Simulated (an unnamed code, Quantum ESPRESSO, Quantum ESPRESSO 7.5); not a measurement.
# The work function of Zn(0001), 6 layers, level by level

Aim: the work function of each face of Zn(0001), 6 layers, and how it moves with functional, pseudopotentials and boundary condition.

Method: plane-wave DFT, PBE, GBRV ultrasoft pseudopotentials (cross-check by the unnamed code with PAW datasets), in Quantum ESPRESSO 7.5.

**Measured values to reproduce.**

“Anisotropic work function of elemental crystals” (2019, arxiv:1902.07811) quotes from earlier work for Zn (polycrystalline sample, no single face): work function, loosely compared (polycrystalline sample, no single face) 4.33 eV.

## 1. Starting point

The cell holds 6 atoms: 6 Zn. Cell: a = 2.660 Å, b = 2.660 Å, c = 28.342 Å, α = 90.0°, β = 90.0°, γ = 60.0°. It derives from Zn. Vacuum lies along c.

## 2. Relaxing the ions

BFGS moves the free atoms until their forces fall under forc_conv_thr; those flagged 0 0 0 are held.

The input, relax.in:

```
&control
  prefix = 'relax'
  outdir = './out'
  pseudo_dir = './pseudo'
  nstep = 40
  forc_conv_thr = 0.001
  calculation = 'relax'
/
&system
  ibrav = 0
  nat = 6
  ntyp = 1
  ecutwfc = 40
  ecutrho = 200
  occupations = 'smearing'
  smearing = 'mv'
  degauss = 0.02
/
&electrons
  conv_thr = 1e-07
  mixing_beta = 0.4
  electron_maxstep = 120
  mixing_mode = 'local-TF'
/
&ions
/
ATOMIC_SPECIES
  Zn  65.3800  zn_pbe_v1.uspp.F.UPF
CELL_PARAMETERS angstrom
  2.66000000000000 0.00000000000000 0.00000000000000
  1.33000000000000 2.30362757406661 0.00000000000000
  0.00000000000000 0.00000000000000 28.34240000000000
ATOMIC_POSITIONS crystal
  Zn  0.666666666700 0.666666666700 0.282262617139
  Zn  0.000000000000 0.000000000000 0.369357570283
  Zn  0.666666666700 0.666666666700 0.456452523428 0 0 0
  Zn  0.000000000000 0.000000000000 0.543547476572 0 0 0
  Zn  0.666666666700 0.666666666700 0.630642429717
  Zn  0.000000000000 0.000000000000 0.717737382861
K_POINTS automatic
  12 12 1 0 0 0
```

Command:

```sh
OMP_NUM_THREADS=1 mpirun -n 8 pw.x -nk 8 -in relax.in > relax.out
```

What it wrote:

```text
Program PWSCF v.7.5 starts
[citation notice left out]

     Parallel version (MPI & OpenMP), running on       8 processor cores
     Number of MPI processes:                 8
     Threads/MPI process:                     1

     MPI processes distributed on     1 nodes
[...]
Current dimensions of program PWSCF are:
     Max number of different atomic species (ntypx) = 10
     Max number of k-points (npk) =  40000
     Max angular momentum in pseudopotentials (lmaxx) =  4
     Message from routine setup:
     using ibrav=0 with symmetry is DISCOURAGED, use correct ibrav instead

     K-points division:     npool     =       8
     Subspace diagonalization in iterative solution of the eigenvalue problem:
     a serial algorithm will be used

     G-vector sticks info
     --------------------
     sticks:   dense  smooth     PW     G-vecs:    dense   smooth      PW
     Sum         349     283     91                56077    39989    7595

     Using Slab Decomposition

     bravais-lattice index     =            0
     lattice parameter (alat)  =       5.0267  a.u.
     unit-cell volume          =    1171.9987 (a.u.)^3
     number of atoms/cell      =            6
     number of atomic types    =            1
     number of electrons       =       120.00
     number of Kohn-Sham states=           72
     kinetic-energy cutoff     =      40.0000  Ry
     charge density cutoff     =     200.0000  Ry
     scf convergence threshold =      1.0E-07
     mixing beta               =       0.4000
     number of iterations used =            8  local-TF  mixing
     energy convergence thresh.=      1.0E-04
     force convergence thresh. =      1.0E-03
     Exchange-correlation= SLA  PW   PBE  PBE
                           (   1   4   3   4   0   0   0)
     nstep                     =           40

     celldm(1)=   5.026671  celldm(2)=   0.000000  celldm(3)=   0.000000
     celldm(4)=   0.000000  celldm(5)=   0.000000  celldm(6)=   0.000000

     crystal axes: (cart. coord. in units of alat)
               a(1) = (   1.000000   0.000000   0.000000 )
               a(2) = (   0.500000   0.866025   0.000000 )
               a(3) = (   0.000000   0.000000  10.655038 )

     reciprocal axes: (cart. coord. in units 2 pi/alat)
               b(1) = (  1.000000 -0.577350  0.000000 )
               b(2) = (  0.000000  1.154701  0.000000 )
               b(3) = (  0.000000  0.000000  0.093852 )

     PseudoPot. # 1 for Zn read from file:
     ./pseudo/zn_pbe_v1.uspp.F.UPF
     Pseudo is Ultrasoft, Zval = 20.0
     Generated by new atomic code, or converted to UPF format
     Using radial grid of  943 points,  6 beta functions with:
                l(1) =   0
                l(2) =   0
                l(3) =   1
                l(4) =   1
                l(5) =   2
                l(6) =   2
     Q(r) pseudized with  8 coefficients,  rinner =    1.100   1.100   1.100
                                                       1.100   1.100

     atomic species   valence    mass     pseudopotential
     Zn               20.00    65.38000     Zn( 1.00)

     12 Sym. Ops., with inversion, found ( 6 have fractional translation)

   Cartesian axes

     site n.     atom                  positions (alat units)
         1        Zn     tau(   1) = (   1.0000000   0.5773503   3.0075188  )
         2        Zn     tau(   2) = (   0.0000000   0.0000000   3.9355188  )
         3        Zn     tau(   3) = (   1.0000000   0.5773503   4.8635188  )
         4        Zn     tau(   4) = (   0.0000000   0.0000000   5.7915188  )
         5        Zn     tau(   5) = (   1.0000000   0.5773503   6.7195188  )
         6        Zn     tau(   6) = (   0.0000000   0.0000000   7.6475188  )

     number of k points=    19  Marzari-Vanderbilt smearing, width (Ry)=  0.0200
                       cart. coord. in units 2pi/alat
        k(    1) = (   0.0000000   0.0000000   0.0000000), wk =   0.0138889
        k(    2) = (   0.0000000   0.0962250   0.0000000), wk =   0.0833333
        k(    3) = (   0.0000000   0.1924501   0.0000000), wk =   0.0833333
        k(    4) = (   0.0000000   0.2886751   0.0000000), wk =   0.0833333
        k(    5) = (   0.0000000   0.3849002   0.0000000), wk =   0.0833333
        k(    6) = (   0.0000000   0.4811252   0.0000000), wk =   0.0833333
        k(    7) = (   0.0000000  -0.5773503   0.0000000), wk =   0.0416667
        k(    8) = (   0.0833333   0.1443376   0.0000000), wk =   0.0833333
        k(    9) = (   0.0833333   0.2405626   0.0000000), wk =   0.1666667
        k(   10) = (   0.0833333   0.3367877   0.0000000), wk =   0.1666667
[...]
k(   19) = (   0.3333333  -0.5773503   0.0000000), wk =   0.0277778

     Dense  grid:    56077 G-vectors     FFT dimensions: (  24,  24, 243)

     Smooth grid:    39989 G-vectors     FFT dimensions: (  24,  24, 216)

     Estimated max dynamical RAM per process >      98.27 MB

     Estimated total dynamical RAM >     690.31 MB

     Initial potential from superposition of free atoms

     starting charge     119.9992, renormalised to     120.0000

     negative rho (up, down):  4.905E-04 0.000E+00
     Starting wfcs are   78 randomized atomic wfcs

     total cpu time spent up to now is        1.2 secs

     per-process dynamical memory:    68.2 Mb

     Self-consistent Calculation

     iteration #  1     ecut=    40.00 Ry     beta= 0.40
     Davidson diagonalization with overlap
     ethr =  1.00E-02,  avg # of iterations =  4.6

     Threshold (ethr) on eigenvalues was too large:
     Diagonalizing with lowered threshold

     Davidson diagonalization with overlap
     ethr =  1.57E-04,  avg # of iterations =  4.5

     negative rho (up, down):  4.902E-04 0.000E+00

     total cpu time spent up to now is        6.7 secs

     total energy              =   -2769.30158307 Ry
     estimated scf accuracy    <       0.18886815 Ry

     iteration #  2     ecut=    40.00 Ry     beta= 0.40
[...]
negative rho (up, down):  4.926E-04 0.000E+00

[...]
total energy              =   -2769.29511102 Ry
     estimated scf accuracy    <       0.05156298 Ry

     iteration #  3     ecut=    40.00 Ry     beta= 0.40
[...]
negative rho (up, down):  4.460E-04 0.000E+00

[...]
total energy              =   -2769.29917034 Ry
     estimated scf accuracy    <       0.00705839 Ry

     iteration #  4     ecut=    40.00 Ry     beta= 0.40
[...]
negative rho (up, down):  3.798E-04 0.000E+00

[...]
atom    2 type  1   force =     0.00000000    0.00000000    0.00024756
     atom    3 type  1   force =     0.00000000    0.00000000    0.00045792
     atom    4 type  1   force =     0.00000000    0.00000000   -0.00045792
     atom    5 type  1   force =     0.00000000    0.00000000   -0.00024756
     atom    6 type  1   force =     0.00000000    0.00000000    0.00278472

     Total force =     0.003954     Total SCF correction =     0.000294
     Energy error            =      2.1E-05 Ry
     Gradient error          =      2.8E-03 Ry/Bohr

     number of scf cycles    =   3
     number of bfgs steps    =   2

     energy             old  =   -2769.2994090711 Ry
     energy             new  =   -2769.2994302455 Ry

     CASE: energy            _new < energy            _old

     WARNING: bfgs curvature condition failed, Theta= 0.640
     new trust radius        =       0.0054361436 bohr
     new conv_thr            =       0.0000000010 Ry

ATOMIC_POSITIONS (crystal)
Zn               0.6666666667        0.6666666667        0.2820899955
Zn               0.0000000000        0.0000000000        0.3695052563
Zn               0.6666666667        0.6666666667        0.4564525234    0   0   0
Zn               0.0000000000        0.0000000000        0.5435474766    0   0   0
Zn               0.6666666667        0.6666666667        0.6304947437
Zn               0.0000000000        0.0000000000        0.7179100045

[...]
NEW-OLD atomic charge density approx. for the potential

     negative rho (up, down):  3.797E-04 0.000E+00

     total cpu time spent up to now is       58.8 secs

     per-process dynamical memory:    81.7 Mb

[...]
!    total energy              =   -2769.29944295 Ry
[...]
Total force =     0.003404     Total SCF correction =     0.000130
[...]
number of bfgs steps    =   3
[...]
energy             new  =   -2769.2994429482 Ry
[...]
WARNING: info= 18 for Hessian
     new trust radius        =       0.0081542155 bohr
[...]
!    total energy              =   -2769.29944987 Ry
[...]
!    total energy              =   -2769.29985714 Ry
[...]
Total force =     0.003641     Total SCF correction =     0.000095
[...]
number of bfgs steps    =  14
[...]
energy             new  =   -2769.2998571448 Ry
[...]
new trust radius        =       0.0222095643 bohr
[...]
Self-consistent Calculation

     iteration #  1     ecut=    40.00 Ry     beta= 0.40
     Davidson diagonalization with overlap
     ethr =  1.00E-06,  avg # of iterations =  5.0

     Threshold (ethr) on eigenvalues was too large:
     Diagonalizing with lowered threshold

     Davidson diagonalization with overlap
     ethr =  5.09E-09,  avg # of iterations =  2.8

     negative rho (up, down):  5.817E-04 0.000E+00

     total cpu time spent up to now is      296.0 secs

     total energy              =   -2769.29987428 Ry
     estimated scf accuracy    <       0.00000605 Ry

[...]
iteration #  7     ecut=    40.00 Ry     beta= 0.40
[...]
negative rho (up, down):  5.813E-04 0.000E+00

[...]
End of self-consistent calculation

          k = 0.0000 0.0000 0.0000 (  4931 PWs)   bands (ev):

  -121.5012-121.5007-121.4346-121.4346-121.1904-121.1904 -75.6547 -75.6484
   -75.6371 -75.6371 -75.6364 -75.6364 -75.5845 -75.5845 -75.5703 -75.5703
   -75.5703 -75.5703 -75.3541 -75.3541 -75.3202 -75.3202 -75.3202 -75.3202
    -5.1043  -4.5828  -4.0096  -3.5929  -3.3554  -3.3493  -2.7544  -2.6327
    -2.5539  -2.5539  -2.5321  -2.5321  -2.4703  -2.4703  -2.4674  -2.4674
    -2.4078  -2.2142  -2.2142  -2.2137  -2.2137  -2.1274  -2.1274  -2.0423
    -2.0423  -1.9736  -1.9736  -1.9542  -1.9542  -1.8538  -1.7413  -1.7413
    -1.7413  -1.7413  -0.7885   0.8299   2.3395   4.4806   6.4926   8.2426
     8.6547   9.6628   9.7597  11.6127  11.7991  13.9739  14.4817  16.7466

          k = 0.0000 0.0962 0.0000 (  4939 PWs)   bands (ev):

  -121.5010-121.5005-121.4344-121.4344-121.1902-121.1902 -75.6544 -75.6483
   -75.6390 -75.6383 -75.6376 -75.6369 -75.5843 -75.5843 -75.5722 -75.5722
   -75.5708 -75.5708 -75.3539 -75.3539 -75.3221 -75.3221 -75.3207 -75.3207
    -4.8989  -4.3825  -3.8272  -3.4666  -3.2431  -3.2365  -2.7369  -2.6254
    -2.5807  -2.5590  -2.5066  -2.4958  -2.4913  -2.4861  -2.4345  -2.4238
    -2.4209  -2.2453  -2.2392  -2.1748  -2.1727  -2.1691  -2.1518  -2.1387
    -2.0743  -2.0508  -2.0059  -1.9792  -1.9555  -1.8082  -1.7829  -1.7478
    -1.7478  -1.5880  -0.5859   0.9835   2.6145   4.6905   6.6910   8.4343
     8.8521   9.8602   9.9553  11.8112  11.9911  14.1752  14.6689  16.9526

          k = 0.0000 0.1925 0.0000 (  4949 PWs)   bands (ev):

  -121.5005-121.5000-121.4339-121.4339-121.1897-121.1897 -75.6536 -75.6481
   -75.6441 -75.6435 -75.6390 -75.6382 -75.5838 -75.5837 -75.5774 -75.5774
   -75.5721 -75.5721 -75.3534 -75.3534 -75.3273 -75.3273 -75.3221 -75.3221
    -4.3082  -3.8225  -3.3608  -3.1931  -2.9725  -2.9631  -2.7107  -2.6502
    -2.6210  -2.5962  -2.5346  -2.5127  -2.4829  -2.3877  -2.3764  -2.3604
    -2.3602  -2.2974  -2.2927  -2.2648  -2.2576  -2.1820  -2.1591  -2.0943
    -2.0499  -2.0264  -1.9939  -1.9823  -1.9572  -1.9076  -1.7665  -1.7655
    -1.7653  -1.1562  -0.0609   1.4436   3.3887   5.3165   7.2820   9.0072
     9.4436  10.4486  10.5395  12.4009  12.5589  14.7597  15.1997  15.8092

          k = 0.0000 0.2887 0.0000 (  4979 PWs)   bands (ev):

  -121.4998-121.4994-121.4333-121.4333-121.1890-121.1890 -75.6528 -75.6517
   -75.6503 -75.6474 -75.6410 -75.6401 -75.5846 -75.5846 -75.5830 -75.5830
   -75.5740 -75.5740 -75.3527 -75.3527 -75.3345 -75.3345 -75.3239 -75.3239
    -3.5251  -3.2296  -3.0591  -3.0493  -2.8193  -2.7962  -2.7327  -2.7103
    -2.6375  -2.5812  -2.5093  -2.5026  -2.4298  -2.3543  -2.3065  -2.2608
    -2.2152  -2.2117  -2.1755  -2.1391  -2.1230  -2.1178  -2.1021  -2.0932
    -2.0560  -2.0262  -1.9760  -1.8445  -1.8408  -1.8406  -1.7890  -1.7886
    -1.2956  -0.3821   0.7986   2.2463   4.5704   6.3411   8.2489   9.9464
    10.4248  11.4031  11.4912  12.1053  12.6227  13.2031  13.4213  13.7227

          k = 0.0000 0.3849 0.0000 (  4995 PWs)   bands (ev):

  -121.4991-121.4988-121.4326-121.4326-121.1884-121.1884 -75.6587 -75.6581
   -75.6508 -75.6473 -75.6429 -75.6419 -75.5917 -75.5917 -75.5823 -75.5823
   -75.5759 -75.5759 -75.3519 -75.3519 -75.3416 -75.3416 -75.3258 -75.3258
    -3.2278  -3.1608  -3.1023  -3.0796  -2.8789  -2.8705  -2.8048  -2.7670
    -2.7287  -2.6298  -2.4895  -2.3911  -2.3224  -2.3020  -2.2256  -2.1894
    -2.1139  -2.0892  -2.0767  -2.0097  -1.9730  -1.9632  -1.9594  -1.9584
    -1.9094  -1.9028  -1.8114  -1.8110  -1.6519  -1.6518  -1.2341  -0.7643
    -0.0648   0.9047   2.0817   3.4508   6.0856   7.7029   8.7768   9.2422
     9.4885  10.0587  10.7051  11.5554  11.8008  12.2120  12.8195  12.8861

          k = 0.0000 0.4811 0.0000 (  5022 PWs)   bands (ev):

  -121.4985-121.4983-121.4321-121.4321-121.1879-121.1879 -75.6639 -75.6633
   -75.6498 -75.6472 -75.6443 -75.6432 -75.5969 -75.5969 -75.5817 -75.5817
   -75.5773 -75.5773 -75.3514 -75.3514 -75.3468 -75.3468 -75.3272 -75.3272
    -3.2549  -3.2280  -3.1751  -3.1426  -2.9774  -2.9423  -2.8668  -2.8299
    -2.7992  -2.6929  -2.4863  -2.4234  -2.3363  -2.3044  -2.2126  -2.1187
    -2.1007  -2.0201  -2.0150  -1.9713  -1.8430  -1.8398  -1.8355  -1.8345
    -1.8302  -1.8204  -1.7587  -1.7584  -1.5075  -1.5075   0.5384   1.0333
     1.7140   2.6300   3.7041   4.7127   6.1691   6.4121   7.0234   7.7991
     7.8542   9.0260   9.3633  10.6138  11.5034  12.7708  13.2535  13.5690

[...]
the Fermi energy is     5.2765 ev

!    total energy              =   -2769.29987495 Ry
     estimated scf accuracy    <          4.7E-10 Ry
     smearing contrib. (-TS)   =
[key lines of the parts left out:]
convergence has been achieved in   8 iterations
```

Elapsed: 6.8 min, on 8 MPI ranks of Arm Neoverse V1, shared host; peak memory 0.99 GiB; 54 min of CPU time.

Step by step:

| step | energy less that of the first step (eV) | largest force (eV/Å) |
| --- | --- | --- |
| 1 | 0.0000 | 0.0847 |
| 2 | -0.0003 | 0.0500 |
| 3 | -0.0006 | 0.0716 |
| 4 | -0.0007 | 0.0618 |
| 5 | -0.0008 | 0.0541 |
| 6 | -0.0009 | 0.0517 |
| 7 | -0.0011 | 0.0532 |
| 8 | -0.0013 | 0.0484 |
| 9 | -0.0016 | 0.0464 |
| 10 | -0.0020 | 0.0435 |
| 11 | -0.0026 | 0.0368 |
| 12 | -0.0034 | 0.0310 |
| 13 | -0.0044 | 0.0411 |
| 14 | -0.0055 | 0.0513 |
| 15 | -0.0064 | 0.0631 |
| 16 | -0.0066 | 0.0631 |
| 17 | -0.0071 | 0.0584 |
| 18 | -0.0076 | 0.0476 |
| 19 | -0.0085 | 0.0288 |
| 20 | -0.0088 | 0.0025 |

The atoms that moved most (Å):

```csv
atom,dx,dy,dz,length
Zn1,0.000,0.000,-0.143,0.143
Zn6,0.000,0.000,0.143,0.143
Zn5,0.000,0.000,0.082,0.082
Zn2,0.000,0.000,-0.082,0.082
```

The relaxation lowers the energy by 1 meV an atom. On the free atoms the largest force ends at 0.003 eV/Å.

Numbers from this step:

| Property | Result |
| --- | --- |
| free energy | -37678.2464 eV |
| Fermi energy | 5.266 eV |

The program's own clock; routines nest. Time by routine:

| routine | wall time (s) | calls |
| --- | --- | --- |
| PWSCF | 408.2 | 1 |
| electrons | 399.9 | 20 |
| c_bands | 304.9 | 148 |
| cegterg | 287.9 | 444 |
| h_psi | 188.8 | 1466 |
| fftw | 176.3 | 182012 |
| vloc_psi | 157.2 | 1466 |
| sum_band | 46.95 | 148 |
| mix_rho | 37.26 | 148 |
| ffts | 26.22 | 13580 |
| calbec | 25.66 | 2150 |
| h_psi:calbec | 15.57 | 1466 |
| add_vuspsi | 15.47 | 1466 |
| s_psi | 15.44 | 1466 |

(Part 1 of 6 ends here.)

[Logs are printed without paths, hosts, clocks, repeated set-up lines and the standing remarks that a program may print on its own settings, such as how far it seeks lower states.]

[Hosts, paths, dates, database ids (printed as entryN), source tags and the programs' standing remarks are cut or masked in the printed files.]

[Maps of the electrostatic potential energy from the unnamed code leave out the sawtooth potential of an applied field or a dipole correction, so their vacuum need not be flat; planar profiles and work functions include it.]
